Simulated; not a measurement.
# The vacancy V_Ti in K2TiF6 (P-3m1) at charge 0, part 2 of 2

Wanted: the geometry of V_Ti at charge 0 in K2TiF6 (P-3m1), and the states that it brings. We take a cell of 54 host atoms with 1 Ti taken out.

Plane-wave PAW DFT, PBEsol; relaxation and single points of a defect supercell.

So far: Starting point; Geometry, PBEsol.

In doubt: warnings of the run leave room for a lower electronic state (step 2), so energies may not be the lowest and differences between runs may mislead.

## (2) Geometry, PBEsol (continued)

Level of this step: plane-wave PAW DFT, PBEsol; relaxation of all atoms of a defect supercell.

Step by step (22 of 30):

```
step  energy less that of the first step (eV)  largest force component (eV/Å)
   1                                   0.0000                          1.5339
   2                                  -0.4760                          0.8037
   4                                  -0.8392                          0.2642
   5                                  -1.1894                          0.6315
   7                                  -2.0817                          2.9583
   8                                  -2.5340                          0.5384
   9                                  -2.6821                          0.5637
  11                                  -2.8460                          0.2119
  12                                  -2.9442                          0.3928
  13                                  -3.1104                          0.6012
  15                                  -3.5431                          0.5447
  16                                  -3.7203                          0.3551
  18                                  -3.8554                          0.2505
  19                                  -3.8812                          0.1754
  20                                  -3.9032                          0.1497
  22                                  -3.9673                          0.3199
  23                                  -4.0052                          0.2948
  24                                  -4.0391                          0.1849
  26                                  -4.0533                          0.1203
  27                                  -4.0578                          0.0457
  29                                  -4.0595                          0.0550
  30                                  -4.0607                          0.0146
```

Relaxation steps 25, 29 were tried and not accepted.

The atoms that moved most (Å, from the sites as typed, ahead of the random displacement, the mean shift of all atoms taken out):

```
atom      dx      dy      dz  length
 F11  -0.651  -0.227   2.075   2.186
 F48  -0.302   0.973  -1.320   1.668
 F14   0.385  -0.079  -0.404   0.563
 F16  -0.102  -0.500  -0.106   0.521
 F46  -0.185   0.446  -0.054   0.486
  K2  -0.431  -0.036   0.084   0.440
 F20  -0.037  -0.160   0.350   0.386
 K31   0.063   0.163  -0.317   0.362
```

The largest force component ends at 0.0146 eV/Å, within the tolerance of 0.02 eV/Å. The energy fell by 4.06 eV, counted from the randomly displaced start.

Neighbours of the ideal centre at the end:

```
atom  distance (Å)
 F11         1.352
 F48         1.686
 F14         1.874
 F52         2.181
 F46         2.235
 F16         2.362
  K2         3.229
 K31         3.319
```

Among the atoms that came to bonding distance: F46–F11 1.70 Å (from 2.60); F52–F11 1.72 Å (from 2.60); F14–F48 1.45 Å (from 2.60).

## (3) Single point

Defect states can disperse in a cell of this size, so the energy is taken again at a 2×2×2 shifted mesh, on the relaxed structure. This run also reports how far each state near the gap is spread.

The sampling is now a 2×2×2 shifted mesh.

q0.point/input.yaml

```yaml
crystal:
  checkpoint: "../q0.relax_smeared.run"
  host: checkpoint
basis:
  ecutwfc: 420
  xc_grid: 2
hamiltonian:
  xc: pbesol
kpoints:
  mp_grid: { grid: [2, 2, 2], shift: [0.5, 0.5, 0.5] }
scf:
  occupations: { method: fermi_dirac, width: 0.01 }
  max_iter: 80
output:
  forces: true
  eigenvalues: true
  charged_corrections:
    epsilon: [2.35, 2.35, 2.3]
    static_epsilon: [9.46, 9.46, 10.69]
    defect_position: [0.333333, 0.666667, 0.5]
  eigenstates: { localisation: true }
  populations: true
  band_densities: [{ bands: [v1, v1] }, { bands: [c1, c1] }]
  write_density: true
  write_potential: true
  volumetric_format: npy
  elf: true
checkpoint:
  read: "../q0.relax_smeared.run"
  write: "../q0.point.run"
  compress: false
  write_wavefunctions: false
  write_every: 100000
```

Run with:

```console
$ dft run input.yaml --threads 8 --pin off --max-ram 22609MiB --backend cpu --events-out ev --progress --plain --runs-dir out
```

Numbers of over 12 decimals in the logs are rounded to 6 here.

The log of the run:

```text
[...]
crystal.checkpoint: the structure is that of <dir>, a `relax` run, at its step 30: its result, under pbesol at a charge of 0 e; 53 atoms read, 0 with a starting moment; crystal.structure_sha256 for this input is
[...]
Crystal: 53 atoms, lattice volume = 785.695 Å³
Basis set: ecut = 420 eV, 15427 PW (Γ), exchange–correlation on 144×144×128 points (8 copies of the dense FFT grid, shifted against one another)
Bands: 263, of which v1, the nominal top of the filled ones, is band 210 counted from 1 (209 counted from 0)
Symmetry: 1 space group operations
[...]
k-points: 4 of 8 (time reversal used)
[...]
Stability of the state it starts from, as read at its close in the unpolarized treatment: not read negative (Ritz values of 1 − χ₀K, real part plus size of imaginary part, from 1.1 to 1.1, by its mixing steps under no symmetry)
[...]
iter 1 solved again at ethr=1.43e-8 eV; its pass at ethr=3.10e-3 eV (dr2=6.00e-5 eV) is discarded
[...]
SCF iter   5: F=-59434.726405 eV  HF=-59434.726405 eV  |F-HF|=2.96e-8  |Δ(HF+E_count)|=   1.09e-8  Δρ=2.92e-6  dr2=5.70e-8  ethr=2.38e-11  ⟨swp⟩=8.5  Hψ=6327  notcnv=0
SCF 1 converged in 5 iterations: F = -59434.726405 eV  dr2 = 5.70e-8
[...]
SCF converged after 5 iterations
Free energy (F): -59434.726405 eV
[...]
Internal energy: -59434.726405 eV  (E = F + TS)
E sigma→0 (E₀):  -59434.726405 eV
Fermi energy:    3.500237 eV
[...]
--- Forces (eV/Å), atoms counted from 1 ---
  atom   1  K     -0.00158439    -0.00405863    -0.00653151
  atom   2  K     -0.00344949     0.00033286    -0.00042470
  [... 8 atoms left out ...]
  atom  11  F      0.00110467     0.00062828    -0.00332508
  [... 2 atoms left out ...]
  atom  14  F      0.00164186     0.00350546     0.00221108
  [... 1 atom left out ...]
  atom  16  F     -0.00229936     0.00721432     0.00267974
  [... 3 atoms left out ...]
  atom  20  F      0.00016718    -0.00151553     0.00643815
  [... 10 atoms left out ...]
  atom  31  K      0.00556412    -0.00428656    -0.00264000
  [... 14 atoms left out ...]
  atom  46  F     -0.00361864     0.00100485    -0.00124115
  [... 1 atom left out ...]
  atom  48  F      0.00595293    -0.00509244    -0.00607403
  [... 3 atoms left out ...]
  atom  52  F     -0.00523428    -0.00189429    -0.00435816
  [... 1 atom left out ...]
  max |Σ_I F_I| component: 2.45e-4 eV/Å
--- Band table (eV) ---
[...]
[... further k-points left out ...]
--- Löwdin populations: 53 sites ---
  site symbol       q [e]
     0      K      8.1779
     1      K      8.1623
  [... 8 atoms left out ...]
    10      F      7.0859
  [... 2 atoms left out ...]
    13      F      6.9918
  [... 1 atom left out ...]
    15      F      7.7848
  [... 3 atoms left out ...]
    19      F      7.4748
  [... 10 atoms left out ...]
    30      K      8.1599
  [... 14 atoms left out ...]
    45      F      7.3456
  [... 1 atom left out ...]
    47      F      7.0347
  [... 3 atoms left out ...]
    51      F      7.3658
  [... 1 atom left out ...]
  spilling = 0.003004 (of n_electrons = 420.000000)
--- Band densities, each state counted as filled ---
  window                                       electrons  max residual (eV)  cut levels
  bands: [v1, v1]                               2.000000             3.2e-9           0
  bands: [c1, c1]                               2.000000             2.3e-6           0
```

It took 39 s on 8 threads of Arm Neoverse V2, shared host; peak memory 3.9 GiB.

In the SCF lines HF is the Harris–Foulkes energy and dr2 the Hartree energy of the density residual, in eV; the loop may stop once dr2 is under the threshold and the program's other checks hold. Hψ counts applications of the Hamiltonian.

Under PBEsol at a 2×2×2 shifted mesh the largest force component on this structure is 0.01 eV/Å.

From eigenstates.tsv, first k-point; energies on the run's zero. The participation number counts the atoms that a state is spread over, of 53; bands count from 0.

```
spin  band  energy (eV)  occupation  participation  largest share on  share
both   204        1.286        2.00           13.6               F49   0.12
both   205        1.621        2.00            3.3               F52   0.34
both   206        1.654        2.00            3.6               F52   0.34
both   207        3.064        2.00            1.2               F16   0.92
both   208        3.112        2.00            1.2               F16   0.92
both   209        3.306        2.00            1.2               F16   0.93
both   210        3.695        0.00            2.4               F14   0.46
both   211        4.272        0.00            3.0               F11   0.43
both   212        6.105        0.00            1.9               Ti8   0.73
both   213        6.135        0.00            2.1               Ti8   0.69
both   214        6.164        0.00            3.1               Ti8   0.54
```

Under PBEsol at the first k-point of a 2×2×2 shifted mesh, the highest filled state is spread over 1 of 53 atoms, and the lowest empty one, 0.39 eV above it, is spread over 2 of 53 atoms.

Löwdin populations of the atoms near the centre, and their excess over far atoms of the same element, which can also hold differences between inequivalent host sites (the log counts sites from 0):

```
atom  distance from the centre (Å)  electrons  excess
 F11                          1.35      7.086  -0.407
 F48                          1.69      7.035  -0.458
 F14                          1.87      6.992  -0.501
 F52                          2.18      7.366  -0.127
 F46                          2.23      7.346  -0.147
 F16                          2.36      7.785   0.292
  K2                          3.23      8.162  -0.011
 K31                          3.32      8.160  -0.013
```

Smooth density of the highest filled band in the bc plane at fractional x = 0.333, through the centre, with atoms of K and Ti and F within 0.45 Å of it.

Values in units of 1e-2 Å⁻³, 13 rows by 16 columns, each cell a mean:
```
0.0 0.0 0.0 0.0 0.0 0.0 0.0 0.0 0.0 0.0 0.0 0.0 0.0 0.0 0.0 0.0
0.0 0.0 0.0 0.0 0.0 0.0 0.0 0.0 0.0 0.0 0.0 0.0 0.0 0.0 0.0 0.0
0.0 0.0 0.0 0.0 0.0 0.0 0.0 0.0 0.0 0.0 0.0 0.0 0.0 0.0 0.0 0.0
0.0 0.0 0.0 0.0 0.0 0.0 0.0 0.0 0.0 0.0 0.0 0.0 0.0 0.0 0.0 0.0
0.0 0.0 0.0 0.0 0.0 0.0 0.0 0.3 0.1 0.0 0.0 0.0 0.0 0.0 0.0 0.0
0.0 0.0 0.0 0.0 0.0 0.0 0.0 0.3 0.2 0.0 0.0 0.0 0.0 0.0 0.0 0.0
0.0 0.0 0.0 0.0 0.0 0.0 0.0 0.0 0.1 0.1 0.1 0.0 0.0 0.1 0.0 0.0
0.0 0.0 0.0 0.0 0.0 0.0 0.1 0.0 0.2 0.4 0.3 0.0 0.1 0.1 0.1 0.0
0.0 0.0 0.0 0.0 0.1 0.1 0.1 0.0 0.2 0.4 0.2 0.2 1.2 0.2 0.0 0.0
0.0 0.0 0.0 0.0 0.0 0.0 0.0 0.0 0.1 0.1 0.1 0.0 0.0 0.0 0.0 0.0
0.0 0.0 0.0 0.0 0.0 0.0 0.0 0.0 0.1 0.0 0.0 0.0 0.0 0.0 0.0 0.0
0.0 0.0 0.0 0.0 0.0 0.0 0.0 0.1 0.3 0.0 0.0 0.0 0.0 0.0 0.0 0.0
0.0 0.0 0.0 0.0 0.0 0.0 0.0 0.1 0.1 0.0 0.0 0.0 0.0 0.0 0.0 0.0
```
Columns run along b (9.9 Å), rows up along c (9.3 Å). Atoms in or near the plane, at fractional coordinates: K at (0.35, 0.36), K at (0.01, 0.15), Ti at (0.67, 0.00), F at (0.79, 0.34), F at (0.50, 0.10), K at (0.33, 0.86), K at (0.01, 0.66), F at (0.85, 0.90), F at (0.48, 0.62).

Smooth density of the lowest empty band in the bc plane at fractional x = 0.333, through the centre, with atoms of K and Ti and F within 0.45 Å of it.

Values in Å⁻³, 13 rows by 16 columns, each cell a mean:
```
0.0 0.0 0.0 0.0 0.0 0.0 0.0 0.0 0.0 0.0 0.0 0.0 0.0 0.0 0.0 0.0
0.0 0.0 0.0 0.0 0.0 0.0 0.0 0.0 0.0 0.0 0.0 0.0 0.0 0.0 0.0 0.0
0.0 0.0 0.0 0.0 0.0 0.0 0.0 0.0 0.0 0.0 0.0 0.0 0.0 0.0 0.0 0.0
0.0 0.0 0.0 0.0 0.0 0.0 0.0 0.0 0.0 0.0 0.0 0.0 0.0 0.0 0.0 0.0
0.0 0.0 0.0 0.0 0.0 0.0 0.0 0.0 0.0 0.0 0.0 0.0 0.0 0.0 0.0 0.0
0.0 0.0 0.0 0.0 0.0 0.0 0.0 0.0 0.0 0.0 0.0 0.0 0.0 0.0 0.0 0.0
0.0 0.0 0.0 0.0 0.0 0.0 0.0 0.0 0.0 0.0 0.0 0.0 0.0 0.1 0.0 0.0
0.0 0.0 0.0 0.0 0.0 0.0 0.0 0.0 0.0 0.0 0.0 0.0 0.5 0.3 0.0 0.0
0.0 0.0 0.0 0.0 0.0 0.0 0.0 0.0 0.0 0.0 0.0 0.0 1.2 0.5 0.0 0.0
0.0 0.0 0.0 0.0 0.0 0.0 0.0 0.0 0.0 0.0 0.0 0.0 0.2 0.0 0.0 0.0
0.0 0.0 0.0 0.0 0.0 0.0 0.0 0.0 0.0 0.0 0.0 0.0 0.0 0.0 0.0 0.0
0.0 0.0 0.0 0.0 0.0 0.0 0.0 0.0 0.0 0.0 0.0 0.0 0.0 0.0 0.0 0.0
0.0 0.0 0.0 0.0 0.0 0.0 0.0 0.0 0.0 0.0 0.0 0.0 0.0 0.0 0.0 0.0
```
Columns run along b (9.9 Å), rows up along c (9.3 Å). Atoms in or near the plane, at fractional coordinates: K at (0.35, 0.36), K at (0.01, 0.15), Ti at (0.67, 0.00), F at (0.79, 0.34), F at (0.50, 0.10), K at (0.33, 0.86), K at (0.01, 0.66), F at (0.85, 0.90), F at (0.48, 0.62).

ELF in the bc plane at fractional x = 0.333, through the centre, with atoms of K and Ti and F within 0.45 Å of it. It is the smooth field of the valence electrons, not physical close to the nuclei.

Ten even steps from '0' (0.00) to '9' (0.87), each cell a mean:
```
0000000267620010165563688620
0000002899983000025525888840
0000005998996000110017878840
0000005997897100110016899720
2100004899984000000002565201
8741001478730000000000110047
9995000012114652001000000489
7996000000158995125410001699
8995000000278786248620000599
9983000000278886258610000279
7630000000148984135301342015
1000000000002441011004787300
0000000035641000000003677400
0000000379997300000023443100
0000000599999610000488663000
0000001699899710000698687200
0000000489998400000489997200
6531000147873000000035663025
9985000001110244200000000179
8997100000014888510010000499
7897100000038988720011000599
9995000000048868722210000389
9862000000027988446651000037
2100000000002674262263143101
```
Columns run along b (9.9 Å), rows up along c (9.3 Å). Atoms in or near the plane, at fractional coordinates: K at (0.35, 0.36), K at (0.01, 0.15), Ti at (0.67, 0.00), F at (0.79, 0.34), F at (0.50, 0.10), K at (0.33, 0.86), K at (0.01, 0.66), F at (0.85, 0.90), F at (0.48, 0.62).

## (4) Outcome

* charge: 0
* total moment: none, the run has no spin polarisation
* energy gained in the first finished relaxation of this state as set up: 4.06 eV, from the randomly displaced start
* largest displacement from the ideal sites: 2.19 Å
* atoms nearest to the centre: F 1.35, F 1.69, F 1.87, F 2.18, F 2.23, F 2.36 Å
* highest filled state at the first k-point: spread over 1 of 53 atoms
* lowest empty state at the first k-point: 0.39 eV above it, spread over 2 of 53 atoms

What this shows: At charge 0 the cell relaxes by 4.06 eV from its start (a figure that depends in part on that start) in its first finished relaxation; after the last one (PBEsol) atoms stand up to 2.19 Å from the ideal sites; at the first k-point the highest filled state is spread over 1 of 53 atoms and the lowest empty one lies 0.39 eV above it. The energy fell by 4.061 eV from the randomly displaced start; against the sites as typed, F11 ends farthest off, by 2.19 Å, once the mean shift is taken out. Fixed occupations did not converge here, and a width of 0.01 eV did. Limits: PBEsol makes the gap too small and tends to spread out bound carriers.

[Logs are printed without paths, hosts, clocks, repeated set-up lines and the standing remarks that a program may print on its own settings, such as how far it seeks lower states.]

[Hosts, paths, dates, database ids (printed as entryN), source tags and the programs' standing remarks are cut or masked in the printed files.]

[A defect's name tells the site on which it was built; relaxed atoms can leave that site.]

[For some hosts the program warned that the k-mesh of the response run may be too coarse for force constants and the static dielectric constant; such warnings are not shown here.]
